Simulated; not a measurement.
# Charge state +1 of V_C-H in MgB2C2 (Pnnm), part 2 of 2

How does the lattice of MgB2C2 (Pnnm) respond to V_C-H at charge +1, and which states lie at the filling edge? The model is a cell of 80 host atoms with 1 C taken out and 1 H put in.

Plane-wave PAW DFT, PBEsol; relaxation and single points of a defect supercell at fixed charge in a uniform background.

So far: Starting point; Geometry, PBEsol.

**2. Geometry, PBEsol (continued)**

Level of this step: plane-wave PAW DFT, PBEsol; relaxation of all atoms of a defect supercell at fixed charge in a uniform background.

Relaxation path:

| step | energy less that of the first step (eV) | largest force component (eV/Å) |
| --- | --- | --- |
| 1 | 0.0000 | 4.1763 |
| 2 | -5.2968 | 2.3489 |
| 3 | -7.0987 | 0.7197 |
| 4 | -7.2515 | 0.5160 |
| 5 | -7.3417 | 0.3679 |
| 6 | -7.3778 | 0.1221 |
| 7 | -7.3938 | 0.1033 |
| 8 | -7.4074 | 0.2555 |
| 9 | -7.4348 | 0.3523 |
| 10 | -7.4570 | 0.3560 |
| 11 | -7.4134 | 0.5185 |
| 12 | -7.4818 | 0.3491 |
| 13 | -7.4872 | 0.0845 |
| 14 | -7.4899 | 0.0801 |
| 15 | -7.4906 | 0.0280 |
| 16 | -7.4908 | 0.0110 |

Relaxation step 11 was tried and not accepted.

The atoms that moved most (Å, from the sites as typed, ahead of the random displacement, the mean shift of all atoms taken out):

| atom | dx | dy | dz | length |
| --- | --- | --- | --- | --- |
| H80 | -0.428 | -0.820 | -0.029 | 0.925 |
| B71 | 0.221 | 0.216 | 0.315 | 0.441 |
| B52 | 0.184 | 0.112 | -0.283 | 0.356 |
| B45 | -0.005 | -0.144 | -0.006 | 0.144 |
| C58 | -0.025 | 0.083 | -0.003 | 0.087 |
| Mg43 | 0.060 | 0.062 | -0.003 | 0.086 |
| Mg62 | 0.059 | 0.061 | 0.008 | 0.085 |
| B47 | -0.031 | 0.076 | 0.001 | 0.082 |

The largest force component ends at 0.0110 eV/Å, within the tolerance of 0.02 eV/Å. The energy fell by 7.49 eV, counted from the randomly displaced start.

The atoms nearest to the centre after the run:

| atom | distance (Å) |
| --- | --- |
| H80 | 0.844 |
| B45 | 1.611 |
| B52 | 1.929 |
| B71 | 1.976 |
| Mg63 | 2.352 |
| Mg44 | 2.361 |
| Mg42 | 2.442 |
| C76 | 2.666 |
| C56 | 2.685 |

Neighbours of the added atoms: H80: B45 1.26, Mg42 2.08, B52 2.23 Å.

Among the atoms that came to bonding distance: B45–H80 1.26 Å (from 1.70).

**3. Single point**

This run also reports how far each state near the gap is spread, and the spin density at the nuclei.

qp1_M2.point/input.yaml reads:

```yaml
crystal:
  checkpoint: "../qp1_M2.relax.run"
  host: checkpoint
total_charge: 1
basis:
  ecutwfc: 420
  xc_grid: 2
hamiltonian:
  xc: pbesol
kpoints:
  mp_grid: { grid: [1, 1, 1] }
magnetization:
  spin_polarized: true
  initial_magnetization: 2
  spin_locking: { lock_magnetization: hard }
scf:
  occupations: { method: fixed }
  max_iter: 80
output:
  forces: true
  eigenvalues: true
  charged_corrections:
    epsilon: [10.49, 6.47, 9.37]
    static_epsilon: [15.98, 10.31, 13.23]
    defect_position: [0.497092, 0.282568, 0.625]
  eigenstates: { localisation: true }
  populations: true
  efg: {}
  band_densities: [{ bands: [v1, v1] }, { bands: [c1, c1] }]
  write_density: true
  write_potential: true
  volumetric_format: npy
checkpoint:
  read: "../qp1_M2.relax.run"
  write: "../qp1_M2.point.run"
  compress: false
  write_wavefunctions: false
  write_every: 100000
```

Command:

```console
$ dft run input.yaml --threads 4 --pin off --max-ram 6594MiB --backend cpu --events-out ev --progress --plain --runs-dir out
```

Numbers of over 12 decimals in the logs are rounded to 6 here.

Output:

```text
[...]
crystal.checkpoint: the structure is that of <dir>, a `relax` run, at its step 16: its result, under pbesol at a charge of 1 e; 80 atoms read, 0 with a starting moment; crystal.structure_sha256 for this input is
[...]
Crystal: 80 atoms, lattice volume = 732.606 Å³
Basis set: ecut = 420 eV, 14317 PW (Γ), exchange–correlation on 120×120×150 points (8 copies of the dense FFT grid, shifted against one another)
Bands: 271, of which v1, the nominal top of the filled ones, is band 190 counted from 1 (189 counted from 0)
Symmetry: 1 space group operations
[...]
k-points: 1
[...]
Stability of the state it starts from, as read at its close in the collinear treatment: not read negative (Ritz values of 1 − χ₀K, real part plus size of imaginary part, from 0.92 to 1.3, by its mixing steps under no symmetry); [...]
Starting moments: Σ|m| = 2 μB on 80 of 80 sites; this step starts from the density that it was given
[...]
SCF iter   1: F=—  HF=-43158.329119 eV  |F-HF|=—  |Δ(HF+E_count)|=         —  Δρ=1.48e-7 (↑1.48e-7 ↓1.20e-7)  dr2=4.49e-10  dr2_m=6.66e-11  M=2.000 μB ∫|m|=2.213 μB  β_m=0.30  ethr=1.00e-12  ⟨swp⟩=3.5  Hψ=1274  notcnv=0
[...]
SCF iter   2: F=-43158.329119 eV  HF=-43158.329119 eV  |F-HF|=4.37e-11  |Δ(HF+E_count)|=  3.64e-11  Δρ=1.06e-7 (↑1.06e-7 ↓9.12e-8)  dr2=1.50e-10  dr2_m=4.16e-11  M=2.000 μB ∫|m|=2.213 μB  ethr=1.00e-12  ⟨swp⟩=5.0  Hψ=1842  notcnv=0
SCF 1 converged in 2 iterations: F = -43158.329119 eV  dr2 = 1.50e-10
[...]
SCF converged after 2 iterations
[...]
Magnetization: 2.0000 μB (191.0000 up, 189.0000 down)
Absolute magnetization: 2.2157 μB (∫|ρ↑−ρ↓|, with the PAW one-centre terms)
[...]
Per-site moments (μB) at R_I (Å): [(0.00261195, 0.953301), (0.000859846, 0.948323), (0.00149781, 0.952849), [... 77 left out ...]
Free energy (F): -43158.329119 eV
[...]
Internal energy: -43158.329119 eV  (E = F + TS)
E sigma→0 (E₀):  -43158.329119 eV
Fermi energy:    8.745297 (↑ 8.933689, ↓ 7.742122) eV
[...]
--- Forces (eV/Å), atoms counted from 1 ---
  atom   1  Mg     0.00007459    -0.00019239    -0.00008127
  atom   2  Mg     0.00095839    -0.00040473    -0.00036019
  [... 39 atoms left out ...]
  atom  42  Mg    -0.00362582     0.00230433    -0.00043412
  [... 1 atom left out ...]
  atom  44  Mg    -0.00218184    -0.00098207     0.00151794
  atom  45  B      0.01102974     0.00284187    -0.00349371
  [... 6 atoms left out ...]
  atom  52  B      0.00356978    -0.00472210    -0.00823825
  [... 3 atoms left out ...]
  atom  56  C     -0.00036290    -0.00047438    -0.00157167
  atom  57  C     -0.00079955     0.00158564     0.00329501
  [... 5 atoms left out ...]
  atom  63  Mg    -0.00042815     0.00010281    -0.00038352
  [... 7 atoms left out ...]
  atom  71  B     -0.00017019    -0.00007632    -0.00059414
  [... 4 atoms left out ...]
  atom  76  C     -0.00088721    -0.00191576     0.00274141
  [... 3 atoms left out ...]
  atom  80  H     -0.00829025     0.00163224     0.00209859
  max |Σ_I F_I| component: 8.07e-6 eV/Å
--- PAW observables at the nuclei: V_zz in 10²¹ V/m², potentials from the cell's mean, atoms counted from 1 ---
  [... 82 lines on atoms farther from the defect left out ...]
  atom  42  Mg V_zz =    +1.395647   η = 0.0713   by run symmetry: allowed
            electrostatic potential = -1101.543781 V   contact ρ = 7762.699215 e/Å³   contact ρ_s (e/Å³): all electrons +0.061729, valence +0.063415
  [... 2 lines on atoms farther from the defect left out ...]
  atom  44  Mg V_zz =    +0.699561   η = 0.4963   by run symmetry: allowed
[...]
atom  45  B  V_zz =    +2.094239   η = 0.9059   by run symmetry: allowed
[...]
atom  52  B  V_zz =    -3.726415   η = 0.2832   by run symmetry: allowed
[...]
atom  56  C  V_zz =    +2.757723   η = 0.0652   by run symmetry: allowed
[...]
atom  57  C  V_zz =    +1.868996   η = 0.6813   by run symmetry: allowed
[...]
atom  63  Mg V_zz =    +0.614112   η = 0.5684   by run symmetry: allowed
[...]
atom  71  B  V_zz =    -3.472191   η = 0.6472   by run symmetry: allowed
[...]
atom  76  C  V_zz =    +2.814179   η = 0.1088   by run symmetry: allowed
[...]
atom  80  H  V_zz =    +1.852983   η = 0.0266   by run symmetry: allowed
[...]
F Makov-Payne    = n/a  (the rows are of the electrons' constant alone; dft place-levels tells what screens the charge)
[...]
--- Band table (eV) ---
[...]
--- Löwdin populations: 80 sites ---
  site symbol       q [e]    m [muB]
     0     Mg      8.3171     0.0032
     1     Mg      8.3170    -0.0001
  [... 39 atoms left out ...]
    41     Mg      8.3452     0.0048
  [... 1 atom left out ...]
    43     Mg      8.3577     0.0446
    44      B      3.3529     0.1696
  [... 6 atoms left out ...]
    51      B      3.0553     0.1615
  [... 3 atoms left out ...]
    55      C      4.5832     0.0023
    56      C      4.6105     0.0003
  [... 5 atoms left out ...]
    62     Mg      8.3546     0.0460
  [... 7 atoms left out ...]
    70      B      3.0977     0.3388
  [... 4 atoms left out ...]
    75      C      4.5782    -0.0012
  [... 3 atoms left out ...]
    79      H      1.0383     0.0192
  spilling = 0.005201 (of n_electrons = 380.000000)
--- Band densities, each state counted as filled ---
  window                                       electrons  max residual (eV)  cut levels
  bands: [v1, v1]                    1.000000 + 1.000000             4.2e-6           0
  bands: [c1, c1]                    1.000000 + 1.000000             2.2e-6           0
```

It took 12 s on 4 threads of Intel Xeon Platinum 8375C at 2.90GHz (Ice Lake), shared host; peak memory 1.4 GiB; 45 s of CPU time.

From eigenstates.tsv, first k-point; energies on the run's zero. The participation number counts the atoms that a state is spread over, of 80; bands count from 0.

| spin | band | energy (eV) | occupation | participation | largest share on | share |
| --- | --- | --- | --- | --- | --- | --- |
| down | 183 | 6.944 | 1.00 | 43.8 | C73 | 0.05 |
| down | 184 | 7.038 | 1.00 | 28.9 | C17 | 0.07 |
| down | 185 | 7.068 | 1.00 | 27.2 | C53 | 0.10 |
| down | 186 | 7.174 | 1.00 | 34.7 | C75 | 0.06 |
| down | 187 | 7.732 | 1.00 | 57.2 | C72 | 0.03 |
| down | 188 | 7.742 | 1.00 | 32.1 | C72 | 0.04 |
| down | 189 | 8.557 | 0.00 | 24.3 | B52 | 0.08 |
| down | 190 | 9.177 | 0.00 | 34.7 | B52 | 0.08 |
| down | 191 | 9.201 | 0.00 | 34.1 | B71 | 0.08 |
| down | 192 | 9.501 | 0.00 | 42.8 | B65 | 0.06 |
| down | 193 | 9.636 | 0.00 | 51.7 | B32 | 0.04 |
| up | 185 | 7.046 | 1.00 | 27.2 | C53 | 0.10 |
| up | 186 | 7.141 | 1.00 | 36.1 | C75 | 0.06 |
| up | 187 | 7.691 | 1.00 | 58.6 | C14 | 0.03 |
| up | 188 | 7.733 | 1.00 | 31.0 | C72 | 0.04 |
| up | 189 | 8.123 | 1.00 | 26.3 | B71 | 0.08 |
| up | 190 | 8.934 | 1.00 | 32.0 | B71 | 0.10 |
| up | 191 | 9.069 | 0.00 | 33.7 | B52 | 0.09 |
| up | 192 | 9.342 | 0.00 | 44.4 | B45 | 0.05 |
| up | 193 | 9.542 | 0.00 | 49.9 | B12 | 0.05 |
| up | 194 | 9.687 | 0.00 | 41.7 | B6 | 0.08 |
| up | 195 | 10.177 | 0.00 | 23.4 | B52 | 0.17 |

Under PBEsol at the zone centre alone, the highest filled state is spin up, spread over 32 of 80 atoms, and the lowest empty one, 0.38 eV below it, is spin down, spread over 24 of 80 atoms.

Valence electrons by atom (Löwdin), nearest atoms first, with the excess over far atoms of the same element, which can also hold differences between inequivalent host sites (the log counts sites from 0):

| atom | distance from the centre (Å) | electrons | excess |
| --- | --- | --- | --- |
| H80 | 0.84 | 1.038 | - |
| B45 | 1.61 | 3.353 | 0.213 |
| B52 | 1.93 | 3.055 | -0.084 |
| B71 | 1.98 | 3.098 | -0.042 |
| Mg63 | 2.35 | 8.355 | 0.036 |
| Mg44 | 2.36 | 8.358 | 0.039 |
| Mg42 | 2.44 | 8.345 | 0.027 |
| C76 | 2.67 | 4.578 | -0.046 |

The largest moments in the atoms' spheres: B71 0.07, B52 0.03, B64 0.03, B46 0.02, Mg63 0.02, Mg44 0.02 μB.

Isotropic hyperfine couplings from the contact spin densities (Fermi contact term with core polarisation, no dipolar part), the largest:

| atom | isotope | distance from the centre (Å) | contact spin density (e/Å³) | A (MHz) |
| --- | --- | --- | --- | --- |
| B71 | 11B | 1.98 | 0.278 | 29.5 |
| H80 | 1H | 0.84 | 0.0878 | 29.1 |
| B45 | 11B | 1.61 | 0.145 | 15.5 |
| B46 | 11B | 3.17 | 0.125 | 13.3 |
| Mg63 | 25Mg | 2.35 | 0.505 | -10.3 |
| Mg44 | 25Mg | 2.36 | 0.489 | -9.9 |
| B32 | 11B | 4.27 | 0.0856 | 9.1 |
| B12 | 11B | 4.26 | 0.0644 | 6.8 |
| C54 | 13C | 3.73 | 0.0819 | 6.8 |
| B52 | 11B | 1.93 | 0.0547 | 5.8 |

Spin density in the ab plane at fractional z = 0.625, through the centre, with atoms of Mg and B and C and H within 0.45 Å of it.

Ten even steps from '0' (-0.003 e/Å³) to '9' (0.076 e/Å³), each cell a mean:
```
000000000000000000144210
000000000000000011222100
110000000000000112342001
321000000001000111344101
331000000001000011222210
210000000001000011111112
310000000000100111110002
110000000001221222110000
010000000000111122110000
000000000000000011100000
000000011221100111000000
000000123333321111000000
000001145555532111000000
000013325556653210000000
000014862234554210000000
000013796102454321000000
000002468510234321000000
000001235730023321000000
000111123430012221000001
100111111110001110000001
000111100100000000000000
000000000000000000000000
000000000000000000111000
000001000000000001232100
```
Columns run along a (8.5 Å), rows up along b (8.5 Å). Atoms in or near the plane, at fractional coordinates: Mg at (0.99, 0.50), Mg at (0.51, 0.99), B at (0.30, 0.41), B at (0.82, 0.92), B at (0.20, 0.09), B at (0.69, 0.58), C at (0.00, 0.22), C at (0.50, 0.72), C at (0.00, 0.78), H at (0.41, 0.26).

Electrostatic potential energy in the ab plane at fractional z = 0.625, through the centre, with atoms of Mg and B and C and H within 0.45 Å of it. With pseudopotentials it is smooth inside the atoms' cores, unlike the true potential.

Values in eV, 13 rows by 16 columns, each cell a mean:
```
  7   8   9   8   8   9   5 -21 -47 -24   4   1 -34 -39  -3   8
  1   9  11  12  12  11   9   6   0   1   6   7 -12 -36 -13  -5
-47  -4  11  12  12  12   4 -15  -5   8  10  11  10   6   1 -38
-31  -8  10  12  12  12   4 -41 -50  -4   8  10  11  11   9  -5
  5   8  11  12  12  12  10   0 -15  -5 -22 -18   5   8   5   4
-21   3   9  10  10  10   9   8   8   5 -29 -48 -12   5  -7 -35
-54 -13   5  -1 -16  -3   8   7   7   8   4  -6   1   7  -3 -44
-14  -4   6  -4 -45 -42   0   9   9   9  10  11  11  11   8  -1
  6   8  10   9  -4 -15  -4   9  11  11  12  12  12  12   8   4
-32   3  11  11  11   7 -26  -6  11  12  12  12  12  12   3 -37
-43 -11  -4  -1   9  10   6   5   9  11  12  12  12  12   9 -18
  4   1 -32 -46  -8   7   3  -5   0   7  11  11  11  11  10   8
  7   7  -4 -28 -11   6  -3 -43 -45  -9   7   7   1   5   8   7
```
Columns run along a (8.5 Å; values clipped at the 3rd and 97th percentile), rows up along b (8.5 Å). Atoms in or near the plane, at fractional coordinates: Mg at (0.99, 0.50), Mg at (0.51, 0.99), B at (0.30, 0.41), B at (0.82, 0.92), B at (0.20, 0.09), B at (0.69, 0.58), C at (0.00, 0.22), C at (0.50, 0.72), C at (0.00, 0.78), H at (0.41, 0.26).

Valence density in the ab plane at fractional z = 0.625, through the centre, with atoms of Mg and B and C and H within 0.45 Å of it. It is the smooth field of the valence electrons, not physical close to the nuclei.

Ten steps, logarithmic in the rise over the least value, from '0' (0 e/Å³) to '9' (22 e/Å³), each cell a mean:
```
000011111027983112222211
100000000003662012222221
210000000111110001222333
321000000122110000112344
432100001233321000011344
443100001234432100000134
443100000134443110000123
222100000123443221000011
111100000012333322100001
110000000001223322210123
730011110000112222221168
961112211000011122221169
972112222100000011111137
541112222110000000000012
100011222210000000000111
110001123321000000000122
321000123431000000001233
432100012442100000001234
443210001232100000000134
444321000111000000000123
333322110000000000000012
223322211012100000000001
111222221147630011110000
001112221149972112221100
```
Columns run along a (8.5 Å), rows up along b (8.5 Å). Atoms in or near the plane, at fractional coordinates: Mg at (0.99, 0.50), Mg at (0.51, 0.99), B at (0.30, 0.41), B at (0.82, 0.92), B at (0.20, 0.09), B at (0.69, 0.58), C at (0.00, 0.22), C at (0.50, 0.72), C at (0.00, 0.78), H at (0.41, 0.26).

From the caveats of place-levels on the PBEsol run of this state at the zone centre alone, each cut to its opening words:

- charge +1 (2 μB): how wide its charge is, is not read beside other atoms or cores, and a band state would take no correction
- charge +1 (2 μB): its only k-point is the zone centre, where a defect's energies can be off by tenths of an eV or more
- charge +1 (2 μB): the far atoms show a dipole or second moment of the defect's charge, for which the correction takes or leaves out 0.056 eV: further moments aren't read, and [...]
- charge +1 (2 μB): its displacements don't fall off away from the defect: farther atoms stand 0.035 Å off the host's places
- charge +1 (2 μB): its moments are held at its close (magnetization.spin_locking), by a field of 0.188 eV a Bohr magneton, and its energy and levels are of the state that this [...]

**4. Summary of results**

```yaml
charge: +1
total_moment: 2.00 μB, locked in the input
energy_over_the_lowest_state_of_this_charge_uncorrected: 0.96 eV
energy_gained_in_the_first_finished_relaxation_of_this_state_as_set_up: 7.49 eV, from the start as set up
largest_displacement_from_the_places_given_at_the_start: 0.93 Å
atoms_nearest_to_the_centre: H 0.84, B 1.61, B 1.93, B 1.98, Mg 2.35, Mg 2.36 Å
correction_by_place_levels_image_charge_and_alignment_pbesol: 0.09 eV
highest_filled_state_at_the_first_k_point: spin up, spread over 32 of 80 atoms
lowest_empty_state_at_the_first_k_point: 0.38 eV below it, spin down, spread over 24 of 80 atoms
largest_contact_hyperfine_coupling: 30 MHz (11B, B71)
```

What this shows: At charge +1 the cell relaxes by 7.49 eV from its start (a figure that depends in part on that start) in its first finished relaxation; after the last one (PBEsol) atoms stand up to 0.93 Å from the places given at the start; at the first k-point the highest filled state is spread over 32 of 80 atoms and the lowest empty one lies 0.38 eV below it. place-levels (PBEsol) holds charge +1 at 0 μB (lowest) and 2 μB (0.97 eV over the lowest), and puts (+2/+1) at -0.42 eV (no change of the lowest state) and (+1/0) at 0.88 eV above the valence top, with a gap of 1.29 eV. Another run of this charge, with another spin or start, lies 0.96 eV lower under PBEsol at the zone centre alone, so this is not the ground state. The energy fell by 7.491 eV from the randomly displaced start; against the sites as typed, H80 ends farthest off, by 0.93 Å, once the mean shift is taken out. Limits: sampling at the zone centre alone can move energies of charged and open-shell states by tenths of an eV or more in cells of this size; the images are only 8.5 Å apart; PBEsol makes the gap too small and tends to spread out bound carriers.

[Logs are printed without paths, hosts, clocks, repeated set-up lines and the standing remarks that a program may print on its own settings, such as how far it seeks lower states.]

[Hosts, paths, dates, database ids (printed as entryN), source tags and the programs' standing remarks are cut or masked in the printed files.]

[A defect's name tells the site on which it was built; relaxed atoms can leave that site.]

[For some hosts the program warned that the k-mesh of the response run may be too coarse for force constants and the static dielectric constant; such warnings are not shown here.]
